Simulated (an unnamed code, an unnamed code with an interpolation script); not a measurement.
Rows from a G0W0 calculation on KRb2InF6 (Fm-3m) (unnamed code; G0W0 on LDA, plane waves, PAW; PAW set soft_1; 4×4×4 mesh, 783 empty bands, screening to 150 eV, PAW set soft_1 files), in eV. Spin-orbit coupling is left out.

| row | Σx | Σc | Vxc | Z |
| --- | --- | --- | --- | --- |
| A | -31.40 | 5.76 | -23.62 | 0.77 |
| B | -32.39 | 5.09 | -25.42 | 0.78 |
| C | -3.96 | -3.21 | -8.89 | 0.89 |
| D | -6.61 | -3.18 | -11.52 | 0.87 |
| E | -12.08 | -3.22 | -17.34 | 0.85 |
| F | -8.18 | -3.14 | -13.03 | 0.87 |

Q: Which rows are filled states and which are empty ones, and how can one tell?

Filled: A and B. Empty: C, D, E and F. The sign of Σc tells: for a filled state bare exchange, which holds its interaction with itself, lies below Vxc (Σx − Vxc is -7.0 eV or lower here) and screening gives part back as a positive Σc. For an empty state Σx lies above Vxc (+4.8 eV or more) and the Coulomb hole leaves Σc negative.

Cost of the run (unnamed code, G0W0, LDA, KRb2InF6, 10 atoms, k-mesh 4×4×4, cutoff 420 eV, 783 empty bands, screening cutoff 150 eV, contour deformation): 48 s of wall time on 1 × NVIDIA H100 80GB HBM3 (shared by up to 6 runs) with 2 threads of AMD EPYC 7R13 (Zen 3), shared host.

[Runs of the session that timed out or met a known fault of the program may be left out.]

[Hosts, paths, dates, database ids (printed as entryN), source tags and the programs' standing remarks are cut or masked in the printed files.]
